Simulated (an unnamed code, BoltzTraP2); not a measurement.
# Carriers in LaN

How do electrons and holes move in LaN? Find the band edges, their curvature and the transport coefficients against doping.

Method: DFT LDA, scalar-relativistic, plane waves, PAW, in the unnamed code.

Most raw output is cut from this account.

## 1. Starting point

Symmetry: P4/nmm, No. 129, tetragonal system. The conventional cell has a = 4.458 Å, b = 4.458 Å, c = 3.756 Å, α = 90.00°, β = 90.00°, γ = 90.00°. La has 4 N at 2.44 Å nearest. Nearest to N lie 4 La at 2.44 Å. Farther neighbours and most contacts between anions are not listed.

As a file:

```cif
data_structure
_symmetry_space_group_name_H-M 'P 1'
_symmetry_Int_Tables_number 1
_cell_length_a 4.4585
_cell_length_b 4.4585
_cell_length_c 3.7561
_cell_angle_alpha 90.000
_cell_angle_beta 90.000
_cell_angle_gamma 90.000
_cell_volume 74.66
loop_
_atom_site_label
_atom_site_type_symbol
_atom_site_fract_x
_atom_site_fract_y
_atom_site_fract_z
_atom_site_occupancy
La1 La 0.50000 0.00000 0.26149 1
La2 La 0.00000 0.50000 0.73851 1
N3 N 0.50000 0.50000 0.00000 1
N4 N 0.00000 0.00000 0.00000 1
```

## 2. A first look on a coarse mesh

A coarse mesh with broad smearing shows cheaply whether there is a gap and how far the cell is from rest. The later settings follow from it.

Input file input.yaml:

```yaml
crystal:
  lattice:
    - [4.458485, 0.0, 0.0]
    - [0.0, 4.458485, 0.0]
    - [0.0, 0.0, 3.756109]
  atoms:
    - { symbol: La, position: [0.5, 0.0, 0.26149] }
    - { symbol: La, position: [0.0, 0.5, 0.73851] }
    - { symbol: "N", position: [0.5, 0.5, 0.0] }
    - { symbol: "N", position: [0.0, 0.0, 0.0] }
kpoints:
  mp_grid: { grid: [4, 4, 6] }
hamiltonian:
  xc: lda
scf:
  occupations: { method: gaussian, width: 0.1 }
output:
  forces: true
  stress: true
  eigenvalues: true
```

The run is started by

```sh
$ dft run input.yaml --threads 2 --pin off --max-ram 5120MiB --backend cpu --events-out ev --progress --plain --runs-dir out
```

The job ended after 1.5 s (2 threads of Arm Neoverse V2, shared host; peak memory 0.33 GiB).

A gap read on the k-mesh alone can miss the band edges.

Numbers from this step:

| Property | Result |
| --- | --- |
| free energy | -12905.1395 eV |
| pressure | -6.718 GPa |
| energy per atom | -3226.2849 eV |
| volume per atom | 18.67 Å³ |
| VBM k | 0.25, 0.25, 0 |
| CBM k | 0, 0, 0 |
| gap on the ground-state mesh | 1.627 eV |
| direct gap on the ground-state mesh | 1.898 eV |

Force by atom:

```
atom  x (eV/Å)  y (eV/Å)  z (eV/Å)   size
 La1     0.000     0.000    -0.233  0.233
 La2     0.000     0.000     0.233  0.233
  N3     0.000     0.000     0.000  0.000
  N4     0.000     0.000     0.000  0.000
```

The cell starts stretched (-6.7 GPa), and the mesh shows a gap of 1.63 eV.

## 3. Relaxation

Gaps and masses hang on the geometry, which is therefore relaxed at this level first.

input.yaml, the sections that differ from step 2:

```yaml
kpoints:
  mp_grid: { grid: [6, 6, 8] }
scf:
  occupations: { method: gaussian, width: 0.02 }
output:
  forces: true
  stress: true
  eigenvalues: true
  write_density: true
  write_potential: true
  elf: true
  volumetric_format: npy
relax:
  adjacent_minimum: "off"
  f_tol: 0.005
  max_steps: 80
  cell: { stress_tol: 0.05 }
# crystal, hamiltonian: as in step 2
```

Run time: 25 s. Hardware: 2 threads; peak memory 0.38 GiB.

Step by step:

| step | energy less that of the first step (eV) | largest force component (eV/Å) | pressure (GPa) | volume (Å³) |
| --- | --- | --- | --- | --- |
| 1 | 0.0000 | 0.2445 | -6.66 | 74.66 |
| 2 | -0.0897 | 0.6599 | 6.48 | 65.33 |
| 3 | -0.1479 | 0.1966 | -0.67 | 67.45 |
| 4 | -0.1480 | 0.1028 | -0.18 | 67.61 |
| 5 | -0.1512 | 0.0021 | -0.03 | 67.43 |
| 6* | -0.1420 | 0.0020 | -0.25 | 67.43 |
| 7 | -0.1427 | 0.0002 | -0.02 | 67.19 |
| 8* | -0.1423 | 0.0001 | -0.03 | 67.19 |

Relaxation steps marked * repeat the geometry before them on a plane-wave basis chosen anew for their cell, so energy and pressure can jump there.

The run keeps the 16 symmetry operations that it works with, so distortions that break them were not tested.

```
conventional cell, symmetrised  before  after   change
                         a (Å)   4.458  4.352   -2.4 %
                         b (Å)   4.458  4.352   -2.4 %
                         c (Å)   3.756  3.548   -5.5 %
              volume (Å³/atom)   18.67  16.80  -10.0 %
```

The atoms that moved most (Å, as changes of fractional coordinates times the final cell):

```
atom     dx     dy      dz  length
 La1  0.000  0.000   0.084   0.084
 La2  0.000  0.000  -0.084   0.084
```

The relaxed structure:

```xyz
4
Lattice="4.3516 0.0000 0.0000 0.0000 4.3516 0.0000 0.0000 0.0000 3.5479" Properties=species:S:1:pos:R:3 pbc="T T T"
La    2.1758    0.0000    1.0116
La    0.0000    2.1758    2.5364
N     2.1758    2.1758    0.0000
N     0.0000    0.0000    0.0000
```

Numbers from this step:

```
free energy                         : -12905.2758 eV
pressure                            : -0.02589 GPa
energy per atom                     : -3226.3190 eV
volume per atom                     : 16.80 Å³
VBM k                               : 0.1667, 0.1667, 0
gap on the ground-state mesh        : 1.202 eV
direct gap on the ground-state mesh : 1.464 eV
```

Valence density in the ac plane at fractional y = 0.000, with atoms of La and N within 0.2 Å of it. It is the smooth field of the valence electrons, not physical close to the nuclei.

Ten even steps from '0' (0.1 e/Å³) to '9' (3.5 e/Å³), each cell a mean:
```
86200000000147
43100000000023
10000000000001
00000000000000
00000112100000
00001344321000
00002444431000
00012443442000
22112444431112
75211344421136
98310122210159
```
Columns run along a (4.4 Å), rows up along c (3.5 Å). Atoms in or near the plane, at fractional coordinates: La at (0.50, 0.29), N at (0.00, 0.00).

ELF in the ac plane at fractional y = 0.000, with atoms of La and N within 0.2 Å of it. It is the smooth field of the valence electrons, not physical close to the nuclei.

Ten even steps from '_' (0.03) to '@' (0.83), each cell a mean:
```
==%%@@##::..----::..==%%@@##
@@@@@@##::________..==%%@@@@
%%%%##==..__________::++%%%%
++==--....::------......--==
....__..==##%%%%%%**::__....
______--%%@@@@%%@@@@**..____
--::..==@@@@==::**@@%%::..::
##++::==@@##..__--@@##::--**
@@%%++--%%%%==--**@@**--##@@
**%%%%==++@@@@@@@@%%==++@@%%
..**@@++--**@@@@%%==--##@@==
```
Columns run along a (4.4 Å), rows up along c (3.5 Å). Atoms in or near the plane, at fractional coordinates: La at (0.50, 0.29), N at (0.00, 0.00).

Electrostatic potential energy in the ac plane at fractional y = 0.000, with atoms of La and N within 0.2 Å of it. With pseudopotentials it is smooth inside the atoms' cores, unlike the true potential.

Ten even steps from '0' (-36 eV) to '9' (17 eV), each cell a mean:
```
02799888899951
46999999999986
99999999999999
99999888889999
99998755678999
99986311147899
99974113126899
99973047215899
78984123116898
13886311147862
00698654578940
```
Columns run along a (4.4 Å; values clipped at the 3rd and 97th percentile), rows up along c (3.5 Å). Atoms in or near the plane, at fractional coordinates: La at (0.50, 0.29), N at (0.00, 0.00).

## 4. Relaxation

This relaxation starts from the cell in which the run before ended, with a plane-wave basis chosen for that cell.

input.yaml, the sections that differ from step 3:

```yaml
crystal:
  lattice:
    - [4.351629472, 0.0, 0.0]
    - [0.0, 4.351629472, 0.0]
    - [0.0, 0.0, 3.5479390356]
  atoms:
    - { symbol: La, position: [0.5, 0.0, 0.2851189124] }
    - { symbol: La, position: [0.0, 0.5, 0.7148810876] }
    - { symbol: "N", position: [0.5, 0.5, 0.0] }
    - { symbol: "N", position: [0.0, 0.0, 0.0] }
# kpoints, hamiltonian, scf, output, relax: as in step 3
```

Wall time 5 s (2 threads); peak memory 0.37 GiB; 9.7 s of CPU time.

Little changed from the start: no atom moved by 0.005 Å and no cell edge by 0.1 %.

This step gave:

```
pressure : -0.02591 GPa
```

## 5. Tighter thresholds

The runs that follow take small differences, which need a base closer to rest than an ordinary relaxation gives.

input.yaml, the sections that differ from step 4:

```yaml
scf:
  occupations: { method: fixed }
output:
  forces: true
  stress: true
  eigenvalues: true
relax:
  adjacent_minimum: "off"
  f_tol: 0.001
  max_steps: 60
  cell: { stress_tol: 0.01 }
# crystal, kpoints, hamiltonian: as in step 4
```

It took 9.5 s on 2 threads; peak memory 0.37 GiB.

Little changed from the start: no atom moved by 0.005 Å and no cell edge by 0.1 %.

Numbers from this step:

```yaml
free_energy: -12905.2757 eV
pressure: -1.13e-4 GPa
energy_per_atom: -3226.3189 eV
volume_per_atom: 16.79 Å³
gap_on_the_ground_state_mesh: 1.199 eV
direct_gap_on_the_ground_state_mesh: 1.461 eV
```

## 6. Bands over the whole zone

Transport needs the bands over the whole zone. They are solved at fixed density on 14×14×16 points, with empty bands.

Input file input.yaml:

```yaml
crystal:
  lattice:
    - [4.3514820521, 0.0, 0.0]
    - [0.0, 4.3514820521, 0.0]
    - [0.0, 0.0, 3.5466922806]
  atoms:
    - { symbol: La, position: [0.5, 0.0, 0.2852284949] }
    - { symbol: La, position: [0.0, 0.5, 0.7147715051] }
    - { symbol: "N", position: [0.5, 0.5, 0.0] }
    - { symbol: "N", position: [0.0, 0.0, 0.0] }
kpoints:
  mp_grid: { grid: [6, 6, 8] }
  band_path:
    path:
      - [[0.0, 0.0, 0.0], [0.0, 0.5, 0.0], [0.5, 0.5, 0.0], [0.0, 0.0, 0.0], [0.0, 0.0, 0.5], [0.0, 0.5, 0.5], [0.5, 0.5, 0.5], [0.0, 0.0, 0.5]]
      - [[0.0, 0.5, 0.0], [0.0, 0.5, 0.5]]
      - [[0.5, 0.5, 0.0], [0.5, 0.5, 0.5]]
    npoints: 8
hamiltonian:
  xc: lda
scf:
  occupations: { method: gaussian, width: 0.01 }
  n_extra_bands: 10
output:
  eigenvalues: true
  boltztrap: { nscf_kmesh: [14, 14, 16] }
checkpoint:
  read: start.run
  write: ck
  compress: false
  write_wavefunctions: false
  write_every: 100000
```

It took 12 s on 2 threads; peak memory 0.48 GiB.

The electronic bands at the labelled points (eV, zero at the Fermi level of the run; v1 is the highest filled band, c1 the lowest empty one):

```csv
point,v4,v3,v2,v1,c1,c2,c3,c4
Γ,-1.83,-1.78,-0.86,-0.86,0.60,1.76,1.80,2.35
halfway,-2.08,-1.76,-1.27,-1.14,1.32,1.62,1.89,2.35
X,-1.82,-1.82,-1.59,-1.59,1.55,1.55,2.09,2.09
halfway,-2.35,-2.35,-1.49,-1.49,1.53,1.53,2.37,2.37
M,-2.13,-2.13,-1.38,-1.38,1.31,1.31,2.15,2.15
halfway,-2.34,-2.29,-2.18,-0.64,1.25,1.82,2.04,2.35
Γ,-1.83,-1.78,-0.86,-0.86,0.60,1.76,1.80,2.35
halfway,-2.60,-2.60,-1.44,-1.44,1.00,1.94,2.73,2.75
Z,-3.02,-3.02,-2.18,-2.18,1.67,2.29,2.68,3.10
halfway,-3.32,-2.77,-1.97,-1.40,2.26,2.71,2.73,2.86
R,-2.73,-2.73,-1.91,-1.91,2.65,2.65,2.93,2.93
halfway,-1.97,-1.97,-1.77,-1.77,2.51,2.51,2.66,2.66
A,-1.89,-1.89,-1.78,-1.78,2.20,2.20,2.33,2.33
halfway,-2.48,-2.25,-1.84,-1.32,2.33,2.75,2.80,2.85
Z,-3.02,-3.02,-2.18,-2.18,1.67,2.29,2.68,3.10
jump to X,-1.82,-1.82,-1.59,-1.59,1.55,1.55,2.09,2.09
halfway,-2.61,-2.61,-2.04,-2.04,2.18,2.18,2.72,2.72
R,-2.73,-2.73,-1.91,-1.91,2.65,2.65,2.93,2.93
jump to M,-2.13,-2.13,-1.38,-1.38,1.31,1.31,2.15,2.15
halfway,-2.01,-2.01,-1.66,-1.66,2.21,2.21,2.62,2.62
A,-1.89,-1.89,-1.78,-1.78,2.20,2.20,2.33,2.33
```

On this path the gap is indirect, 1.19 eV, with the valence top between M and Γ and the conduction bottom at Γ. The least direct gap is 1.46 eV.

## 7. Search between mesh points

An extremum need not lie on a mesh point. Small steps around each candidate give slope and curvature, and a Newton step moves towards the true extremum.

input.yaml, the sections that differ from step 6:

```yaml
kpoints:
  mp_grid: { grid: [6, 6, 8] }
output:
  eigenvalues: true
  eigenstates:
    kpoints:
      - [0.357142857, 0.357142857, 0.0]
      - [0.392857143, 0.357142857, 0.0]
      - [0.357142857, 0.392857143, 0.0]
      - [0.357142857, 0.357142857, 0.029109067]
      - [0.382396671, 0.382396671, 0.0]
      - [0.382396671, 0.331889044, 0.0]
      - [0.382396671, 0.357142857, 0.020583218]
      - [0.382396671, 0.357142857, -0.020583218]
      [... 30 more points cut here ...]
# crystal, hamiltonian, scf, checkpoint: as in step 6
```

It took 3.2 s on 2 threads; peak memory 0.35 GiB.

## 8. Search between mesh points

input.yaml, the sections that differ from step 7:

```yaml
output:
  eigenvalues: true
  eigenstates:
    kpoints:
      - [0.339422944, 0.339422944, 0.0]
      - [0.351327706, 0.339422944, 0.0]
      - [0.339422944, 0.351327706, 0.0]
      - [0.339422944, 0.339422944, 0.009703022]
      - [0.347840882, 0.347840882, 0.0]
      - [0.347840882, 0.331005006, 0.0]
      - [0.347840882, 0.339422944, 0.006861073]
      - [0.347840882, 0.339422944, -0.006861073]
      [... 30 more points cut here ...]
# crystal, kpoints, hamiltonian, scf, checkpoint: as in step 7
```

The job ended after 3.2 s (2 threads; peak memory 0.35 GiB; 6 s of CPU time).

## 9. Effective masses

The curvature is taken from levels at small steps around each extremum, in 13 directions and at two step lengths.

input.yaml, the sections that differ from step 8:

```yaml
output:
  eigenvalues: true
  eigenstates:
    kpoints:
      - [0.0, 0.0, 0.0]
      - [0.005540479, 0.0, 0.0]
      - [0.0, 0.005540479, 0.0]
      - [0.0, 0.0, 0.004515789]
      - [0.00391771, 0.00391771, 0.0]
      - [0.00391771, -0.00391771, 0.0]
      - [0.00391771, 0.0, 0.003193145]
      - [0.00391771, 0.0, -0.003193145]
      [... 151 more points cut here ...]
# crystal, kpoints, hamiltonian, scf, checkpoint: as in step 8
```

Elapsed: 6.3 s, on 2 threads; peak memory 0.38 GiB; 12 s of CPU time.

This step gave:

```yaml
gap: 1.189 eV
least_direct_gap_at_the_extrema: 1.461 eV
```

Principal masses from central differences at 0.008 and 0.03 1/Å; none where several bands meet, where no mass tensor could be fitted or where the gap at the point is too small for a parabola. Band extrema:

| band | point | k1 | k2 | k3 | valleys in the zone | degeneracy | E - E_VBM (eV) | direct gap there (eV) | m1 (m_e) | m2 (m_e) | m3 (m_e) | DOS mass of one valley (m_e) | conductivity mass (m_e) | non-parabolicity (1/eV) |
| --- | --- | --- | --- | --- | --- | --- | --- | --- | --- | --- | --- | --- | --- | --- |
| conduction | Γ | 0 | 0 | 0 | 1 | 1 | 1.189 | 1.461 | 0.417 | 0.417 | 1.74 | 0.672 | 0.559 | - |
| conduction | Γ-M 0.68 | 0.3403 | 0.3403 | 0 | 4 | 1 | 1.744 | 2.068 | 0.503 | 0.526 | 1.28 | 0.698 | 0.643 | - |
| valence | Γ-M 0.39 | 0.1926 | 0.1926 | 0 | 4 | 1 | 0 | 1.92 | 0.481 | 0.995 | 1.11 | 0.811 | 0.753 | - |

Cartesian directions of the cell. Directional masses, by row:

```csv
band,point,branch from the edge,offset from the edge (eV),m along 100 (m_e),m along 010 (m_e),m along 001 (m_e),m along 110 (m_e),m along 101 (m_e),m along 011 (m_e),m along 111 (m_e)
conduction,Γ,1,0,0.417,0.417,1.74,0.417,0.674,0.674,0.558
conduction,Γ-M 0.68,1,0,0.73,0.73,0.527,1.25,0.609,0.609,0.87
valence,Γ-M 0.39,1,0,0.648,0.648,1.09,0.984,0.827,0.827,1.03
```

Band alignment, in eV, zero at the valence-band maximum:

|  | energy (eV) |
| --- | --- |
| conduction Γ | 1.19 |
| conduction Γ-M 0.68 | 1.74 |
| valence Γ-M 0.39 | 0.00 |

The refined gap is 1.189 eV, 11 meV under the value on the ground-state mesh, which misses an extremum. Spin–orbit coupling is left out, and with these heavy atoms it can move the edges and change the masses.

(Continued in part 2 of 2.)

[Launcher and loader lines and one remark on files are left out of these logs.]

[Logs are printed without paths, hosts, clocks, repeated set-up lines and the standing remarks that a program may print on its own settings, such as how far it seeks lower states.]

[Hosts, paths, dates, database ids (printed as entryN), source tags and the programs' standing remarks are cut or masked in the printed files.]
